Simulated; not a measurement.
# Ga_N in GaN (P6_3mc), charge −2, part 2 of 2

How does the lattice of GaN (P6_3mc) respond to Ga_N at charge −2, and which states lie at the filling edge? The model is a cell of 72 host atoms with 1 N taken out and 1 Ga put in.

Plane-wave PAW DFT, r2SCAN; relaxation and single points of a defect supercell at fixed charge in a uniform background.

So far: The structure; Relaxation, r2SCAN.

### 3. Single point

Level of this step: plane-wave PAW DFT, r2SCAN; single point of a charged defect supercell on the structure relaxed with r2SCAN; PAW set soft_1.

Defect states can disperse in a cell of this size, so the energy is taken again at a 2×2×2 shifted mesh, on the relaxed structure. This run also reports how far each state near the gap is spread.

The sampling is now a 2×2×2 shifted mesh.

qm2.point/input.yaml reads:

```yaml
crystal:
  checkpoint: "../qm2.relax.run"
  host: checkpoint
total_charge: -2
basis:
  ecutwfc: 500
  xc_grid: 2
hamiltonian:
  xc: r2scan
  pseudopotentials: { kind: paw, paw: { folder: soft_1 } }
kpoints:
  mp_grid: { grid: [2, 2, 2], shift: [0.5, 0.5, 0.5] }
scf:
  occupations: { method: fermi_dirac, width: 0.01 }
  max_iter: 80
output:
  forces: true
  eigenvalues: true
  charged_corrections:
    epsilon: [5.83, 5.83, 6.02]
    static_epsilon: [10.1, 10.1, 11.19]
    defect_position: [0.555556, 0.444444, 0.437947]
  eigenstates: { localisation: true }
  populations: true
  band_densities: [{ bands: [v1, v1] }, { bands: [c1, c1] }]
  write_density: true
  write_potential: true
  volumetric_format: npy
checkpoint:
  read: "../qm2.relax.run"
  write: "../qm2.point.run"
  compress: false
  write_wavefunctions: false
  write_every: 100000
```

The run is started by

```
dft run input.yaml --threads 4 --pin off --max-ram 15073MiB --backend cpu --events-out ev --progress --plain --runs-dir out
```

Numbers of over 12 decimals in the logs are rounded to 6 here.

The log of the run:

```text
[...]
crystal.checkpoint: the structure is that of <dir>, a `relax` run, at its step 8: its result, under r2scan at a charge of -2 e; 72 atoms read, 0 with a starting moment; crystal.structure_sha256 for this input is
[...]
Crystal: 72 atoms, lattice volume = 818.845 Å³
Basis set: ecut = 500 eV, 20899 PW (Γ), exchange–correlation on 144×144×160 points (8 copies of the dense FFT grid, shifted against one another)
Bands: 401, of which v1, the nominal top of the filled ones, is band 329 counted from 1 (328 counted from 0)
Symmetry: 1 space group operations
[...]
k-points: 4 of 8 (time reversal used)
[...]
Stability of the state it starts from, as read at its close in the unpolarized treatment: not read negative (Ritz values of 1 − χ₀K, real part plus size of imaginary part, from 1.1 to 1.3, by its mixing steps under no symmetry)
[...]
SCF iter   8: F=-153724.612973 eV  HF=-153724.612973 eV  |F-HF|=9.49e-9  |Δ(HF+E_count)|=  5.82e-10  Δρ=1.64e-6  dr2=1.54e-8  dr2_τ=6.29e-10  ethr=1.52e-11  ⟨swp⟩=7.0  Hψ=8832  notcnv=0
SCF 1 converged in 8 iterations: F = -153724.612973 eV  dr2 = 1.54e-8
[...]
SCF converged after 8 iterations
Free energy (F): -153724.612973 eV
[...]
Internal energy: -153724.612973 eV  (E = F + TS)
E sigma→0 (E₀):  -153724.612973 eV
Fermi energy:    12.459742 eV
[...]
--- Forces (eV/Å), atoms counted from 1 ---
  atom   1  Ga    -0.01507330    -0.01991746    -0.01859405
  atom   2  Ga    -0.02045546    -0.00244717     0.00999591
  atom   3  N     -0.03190558    -0.09928118    -0.01242464
  [... 22 atoms left out ...]
  atom  26  Ga    -0.03198147    -0.01969033    -0.01882987
  atom  27  N      0.02905586     0.01416066    -0.00074074
  [... 5 atoms left out ...]
  atom  33  Ga    -0.02653037    -0.00092729    -0.02108982
  atom  34  Ga    -0.00154632     0.00060425     0.02104790
  atom  35  Ga     0.05213711    -0.01484025     0.04530397
  [... 1 atom left out ...]
  atom  37  Ga     0.00279216     0.00104730     0.01103715
  [... 20 atoms left out ...]
  atom  58  Ga    -0.01932641     0.03301946    -0.00177414
  atom  59  N      0.00860774    -0.03197139    -0.00563776
  [... 7 atoms left out ...]
  atom  67  N      0.07385027     0.08384977    -0.01578620
  [... 5 atoms left out ...]
  max |Σ_I F_I| component: 5.14e-3 eV/Å
[...]
F Makov-Payne    = n/a  (the rows are of the electrons' constant alone; dft place-levels tells what screens the charge)
[...]
--- Band table (eV) ---
[...]
[... further k-points left out ...]
--- Löwdin populations: 72 sites ---
  site symbol       q [e]
     0     Ga     12.1531
     1     Ga     12.1470
     2      N      5.8337
  [... 22 atoms left out ...]
    25     Ga     12.4109
    26      N      5.8334
  [... 5 atoms left out ...]
    32     Ga     12.3945
    33     Ga     12.4104
    34     Ga     13.7696
  [... 1 atom left out ...]
    36     Ga     12.1346
  [... 20 atoms left out ...]
    57     Ga     12.4106
    58      N      5.8334
  [... 7 atoms left out ...]
    66      N      5.8338
  [... 5 atoms left out ...]
  spilling = 0.001764 (of n_electrons = 658.000000)
--- Band densities, each state counted as filled ---
  window                                       electrons  max residual (eV)  cut levels
  bands: [v1, v1]                               2.000000            8.3e-10           0
  bands: [c1, c1]                               2.000000             7.5e-5           0
```

The job ended after 3 min (4 threads of Arm Neoverse V2, shared host; peak memory 7.3 GiB).

Under r2SCAN at a 2×2×2 shifted mesh the largest force component on this structure is 0.10 eV/Å.

States next to the filling edge at the first k-point, on the run's own zero (eigenstates.tsv). The participation number counts the atoms that a state is spread over, of 72; bands count from 0.

```tsv
spin	band	energy (eV)	occupation	participation	largest share on	share
both	323	9.004	2.00	39.4	N39	0.07
both	324	9.162	2.00	45.6	N39	0.04
both	325	9.215	2.00	42.1	N52	0.04
both	326	11.316	2.00	8.8	Ga35	0.26
both	327	11.419	2.00	8.4	Ga35	0.27
both	328	11.710	2.00	8.2	Ga35	0.27
both	329	13.554	0.00	68.6	N24	0.02
both	330	14.274	0.00	59.2	N55	0.03
both	331	14.310	0.00	61.2	N39	0.03
both	332	14.482	0.00	68.1	Ga53	0.02
both	333	14.548	0.00	63.9	Ga5	0.03
```

Under r2SCAN at the first k-point of a 2×2×2 shifted mesh, the highest filled state is spread over 8 of 72 atoms, and the lowest empty one, 1.84 eV above it, is spread over 69 of 72 atoms.

Valence electrons by atom (Löwdin), nearest atoms first, with the excess over far atoms of the same element, which can also hold differences between inequivalent host sites (the log counts sites from 0):

```tsv
atom	distance from the centre (Å)	electrons	excess
Ga35	0.05	13.770	1.600
Ga58	2.13	12.411	0.241
Ga26	2.14	12.411	0.241
Ga34	2.15	12.410	0.240
Ga33	2.22	12.394	0.224
Ga37	3.10	12.135	-0.035
N67	3.25	5.834	-0.003
N59	3.26	5.833	-0.003
```

Smooth density of the highest filled band in the ac plane at fractional y = 0.444, through the centre, with atoms of Ga and N within 0.45 Å of it.

Values in units of 1e-2 Å⁻³, 13 rows by 16 columns, each cell a mean:
```
0.0 0.0 0.0 0.2 0.2 0.0 0.0 0.0 0.0 0.0 0.0 0.0 0.0 0.1 0.2 0.0
0.0 0.0 0.0 0.1 0.1 0.0 0.0 0.0 0.0 0.0 0.0 0.0 0.0 0.1 0.2 0.0
0.0 0.0 0.0 0.0 0.0 0.1 0.0 0.0 0.0 0.0 0.0 0.0 0.1 0.0 0.0 0.0
0.0 0.0 0.0 0.1 0.0 0.0 0.1 0.1 0.1 0.1 0.1 0.1 0.0 0.0 0.1 0.0
0.0 0.0 0.0 0.0 0.0 0.0 0.1 0.1 0.0 0.0 0.1 0.1 0.0 0.0 0.0 0.0
0.2 0.2 0.1 0.0 0.0 0.4 1.6 1.9 0.5 0.4 1.8 1.8 0.5 0.0 0.0 0.1
0.8 0.7 1.5 1.8 2.5 0.7 4.7 6.5 1.8 1.5 6.2 5.3 1.1 2.1 2.0 1.5
0.9 0.8 3.3 4.3 5.1 0.5 3.6 6.1 5.2 5.5 5.7 4.1 0.6 4.4 4.7 3.5
0.2 0.2 0.2 0.1 0.2 0.2 1.1 2.0 0.7 0.5 1.9 1.2 0.2 0.2 0.1 0.2
0.0 0.0 0.0 0.0 0.0 0.0 0.1 0.2 0.4 0.6 0.2 0.1 0.0 0.0 0.0 0.0
0.0 0.0 0.0 0.0 0.0 0.0 0.1 0.0 0.4 0.5 0.0 0.1 0.0 0.0 0.0 0.0
0.0 0.0 0.0 0.0 0.0 0.0 0.0 0.0 0.0 0.0 0.0 0.0 0.0 0.0 0.0 0.0
0.0 0.0 0.0 0.0 0.0 0.0 0.0 0.0 0.0 0.0 0.0 0.0 0.0 0.0 0.0 0.0
```
Columns run along a (9.5 Å), rows up along c (10.4 Å). Atoms in or near the plane, at fractional coordinates: Ga at (0.23, 0.25), N at (0.21, 0.44), Ga at (0.22, 0.75), N at (0.22, 0.94), Ga at (0.56, 0.22), Ga at (0.55, 0.43), Ga at (0.56, 0.74), N at (0.55, 0.93), Ga at (0.89, 0.25), N at (0.90, 0.44), Ga at (0.89, 0.75), N at (0.89, 0.94).

Smooth density of the lowest empty band in the ac plane at fractional y = 0.444, through the centre, with atoms of Ga and N within 0.45 Å of it.

Ten even steps from '_' (-0.96 × 1e-2 Å⁻³) to '@' (3.56 × 1e-2 Å⁻³), each cell a mean:
```
::::::::--****--::::::::::--**##==::::::::::::++##++::
::::::::==%%##==::::::::::==%%@@**::::::::::--**%%**--
::::::::::====--::::::::::::++++==::::::::::::--==--::
::::::::::::::::::::::::::::::::::::::::::::::::::::::
::::::::::::::::::::::::::::::::::::::::::::::::::::::
::::::::::..__::::::::::::--..__::--::::::::::..__::::
::::::::::::..::::::::::::::..__::::::::::::::::..::::
::::::::::::::::::::::::::::::::::::::::::::::::::::::
::::::::::::::::::::::::::::::::::::::::::::::::::::::
::::::::::::::::::::::::::::::::::::::::::::::::::::::
::::::::::::::::::::::::::::::::::::::::::::::::::::::
::::::::::::::::::::::::::::::::::::::::::::::::::::::
::::::::--++++--::::::::::::::::::::::::::::::==++++--
::::::::==****==::::::::::::::::::::::::::::--++****--
::::::::::----::::::::::::::::::::::::::::::::------::
::::::::::::::::::::::::::::------::::::::::::::::::::
::::::::::::::::::::::::::::::--::::::::::::::::::::::
::::::::::..__::::::::::::::::::::::::::::::::..__::::
::::::::::::..::::::::::::::::::::::::::::::::::..::::
::::::::::::::::::::::::::::::::::::::::::::::::::::::
::::::::::::::::::::::::::::------::::::::::::::::::::
::::::::::::::::::::::::::::----::::::::::::::::::::::
::--::::::::::::::::::::::::::::::::::::::::::::::::::
::::::::::::::::::::::::::::::::::::::::::::::::::::::
```
Columns run along a (9.5 Å), rows up along c (10.4 Å). Atoms in or near the plane, at fractional coordinates: Ga at (0.23, 0.25), N at (0.21, 0.44), Ga at (0.22, 0.75), N at (0.22, 0.94), Ga at (0.56, 0.22), Ga at (0.55, 0.43), Ga at (0.56, 0.74), N at (0.55, 0.93), Ga at (0.89, 0.25), N at (0.90, 0.44), Ga at (0.89, 0.75), N at (0.89, 0.94).

Valence density in the ac plane at fractional y = 0.444, through the centre, with atoms of Ga and N within 0.45 Å of it. It is the smooth field of the valence electrons, not physical close to the nuclei.

Values in e/Å³, 13 rows by 16 columns, each cell a mean:
```
 0  0  1  3  2  0  0  1  2  3  1  0  0  2  3  1
 0  0  1  2  1  0  0  0  1  2  0  0  0  1  2  1
 0  0  1  9  2  0  0  0  2  3  0  0  0  2  9  1
 0  0  1 16  4  0  0  1 12 15  1  0  0  3 16  2
 0  0  0  0  0  0  0  0  0  0  0  0  0  0  0  0
 0  0  0  0  0  0  0  0  0  0  0  0  0  0  0  0
 0  0  1  2  1  0  0  0  3  3  1  0  0  1  2  1
 0  0  1  3  2  0  0  1 12 13  1  0  0  1  3  1
 0  0  0  1  1  0  0  0  1  1  0  0  0  1  1  0
 0  0  1 20  8  0  0  0  8 10  1  0  0  5 22  2
 0  0  0  2  1  0  0  0  6  8  1  0  0  1  2  0
 0  0  0  0  0  0  0  0  0  0  0  0  0  0  0  0
 0  0  0  1  0  0  0  0  0  0  0  0  0  0  1  0
```
Columns run along a (9.5 Å), rows up along c (10.4 Å). Atoms in or near the plane, at fractional coordinates: Ga at (0.23, 0.25), N at (0.21, 0.44), Ga at (0.22, 0.75), N at (0.22, 0.94), Ga at (0.56, 0.22), Ga at (0.55, 0.43), Ga at (0.56, 0.74), N at (0.55, 0.93), Ga at (0.89, 0.25), N at (0.90, 0.44), Ga at (0.89, 0.75), N at (0.89, 0.94).

From the caveats of place-levels on the r2SCAN run of this state at a 2×2×2 shifted mesh, each cut to its opening words:

- charge −2: it parts from the run that its charge is read beside by 2 carriers, of which the mean alone is read, by its potential at epsilon [5.83, 5.83, 6.02], taken for [...]
- charge −2: a band-filling correction moves a carrier to the host's band edge, which changes its energy by -0.434 eV
- charge −2: its alignment with the host at atomic sites is doubtful: the mean over the far sites moves by +0.0886 eV from their farther parts to their nearer, more than [...]
- charge −2: its displacements don't fall off away from the defect: farther atoms stand 0.034 Å off the host's places

### 4. Results

| Property | Result |
| --- | --- |
| charge | −2 |
| total moment | none, the run has no spin polarisation |
| energy gained in the first finished relaxation of this state as set up | 5.11 eV, from the randomly displaced start |
| largest displacement from the ideal sites | 0.27 Å |
| neighbours of Ga35 | Ga 2.15, Ga 2.16, Ga 2.16, Ga 2.17, Ga 3.15, N 3.26, N 3.26, N 3.26, N 3.26, N 3.27, N 3.28, N 3.29, N 3.31, N 3.31 Å |
| move of Ga35 off its site | 0.06 Å |
| highest filled state at the first k-point | spread over 8 of 72 atoms |
| lowest empty state at the first k-point | 1.84 eV above it, spread over 69 of 72 atoms |

**Reading.** At charge −2 the cell relaxes by 5.11 eV from its start (a figure that depends in part on that start) in its first finished relaxation; after the last one (r2SCAN) atoms stand up to 0.27 Å from the ideal sites; at the first k-point the highest filled state is spread over 8 of 72 atoms and the lowest empty one lies 1.84 eV above it. place-levels (r2SCAN) holds charge −2 at 0 μB, and puts (−1/−2) at 2.35 eV (with band filling) above the valence top, with a gap of 2.35 eV. The energy fell by 5.114 eV from the randomly displaced start; against the sites as typed, Ga33 ends farthest off, by 0.27 Å, once the mean shift is taken out. Against a neutral run at the same places, place-levels reads the difference in charge as narrow (1.38 Å where it is widest against the cell, wide from 1.43 Å); the carrier so read can be that of either run. Under r2SCAN at a 2×2×2 shifted mesh, the place-levels run that reads this state adds a band-filling term of -0.43 eV, which it does where it finds carriers beyond a band edge of the host. Keep in mind: r2SCAN makes the gap too small and tends to spread out bound carriers.

[Logs are printed without paths, hosts, clocks, repeated set-up lines and the standing remarks that a program may print on its own settings, such as how far it seeks lower states.]

[Hosts, paths, dates, database ids (printed as entryN), source tags and the programs' standing remarks are cut or masked in the printed files.]

[A defect's name tells the site on which it was built; relaxed atoms can leave that site.]

[For some hosts the program warned that the k-mesh of the response run may be too coarse for force constants and the static dielectric constant; such warnings are not shown here.]
